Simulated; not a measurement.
The system is CsH (Fm-3m), space group Fm-3m.

It takes space group Fm-3m (No. 225, cubic). The conventional cell has a = 6.191 Å, b = 6.191 Å, c = 6.191 Å, α = 90.00°, β = 90.00°, γ = 90.00°. Cs has 6 H at 3.10 Å nearest. Nearest to H lie 6 Cs at 3.10 Å. Farther neighbours are not listed.

```
Cs H
1.0
     0.00000    3.09537    3.09537
     3.09537    0.00000    3.09537
     3.09537    3.09537    0.00000
Cs H
1 1
Direct
  0.00000 0.00000 0.00000
  0.50000 0.50000 0.50000
```

Method: DFT PBEsol, scalar-relativistic, plane waves, PAW; PAW set soft_1. Settings: cutoff 420 eV, 8×8×8 k-mesh, 4×4×4 q-mesh, fixed occupations, volume 0.97 of the rest volume, PAW set soft 1. Spin-orbit coupling is left out, which can matter for the heavy elements here. The PAW files were made for PBE and serve the other functionals too.

The database entry behind the starting cell differs from later determinations by our own check (0.1 to 0.3 % short, probably kX units), so it need not match the best structure at ambient conditions.

Q: Predict the Born charge (rows field, columns displacement).

Neutrality makes the Born charges add up to zero. The most electronegative element, H, alone carries negative charge. Mean Born charge (rows field, columns displacement): Cs1 1.14, H2 -1.14 e.

Born charge (rows field, columns displacement) (e), principal values of the symmetric part by kind of site:

| atom | atoms with these values | low | middle | high | mean |
| --- | --- | --- | --- | --- | --- |
| Cs1 | 1 | 1.14 | 1.14 | 1.14 | 1.14 |
| H2 | 1 | -1.14 | -1.14 | -1.14 | -1.14 |

In full for H2:

```
-1.14  0.00  0.00
 0.00 -1.14  0.00
 0.00  0.00 -1.14
```

Measured cost: 58 s on 4 threads of Arm Neoverse V1, shared host (DFPT phonons, PBEsol, CsH, 2 atoms, k-mesh 8×8×8, cutoff 420 eV, q-mesh 4×4×4).

[Logs are printed without paths, hosts, clocks, repeated set-up lines and the standing remarks that a program may print on its own settings, such as how far it seeks lower states.]

[Hosts, paths, dates, database ids (printed as entryN), source tags and the programs' standing remarks are cut or masked in the printed files.]
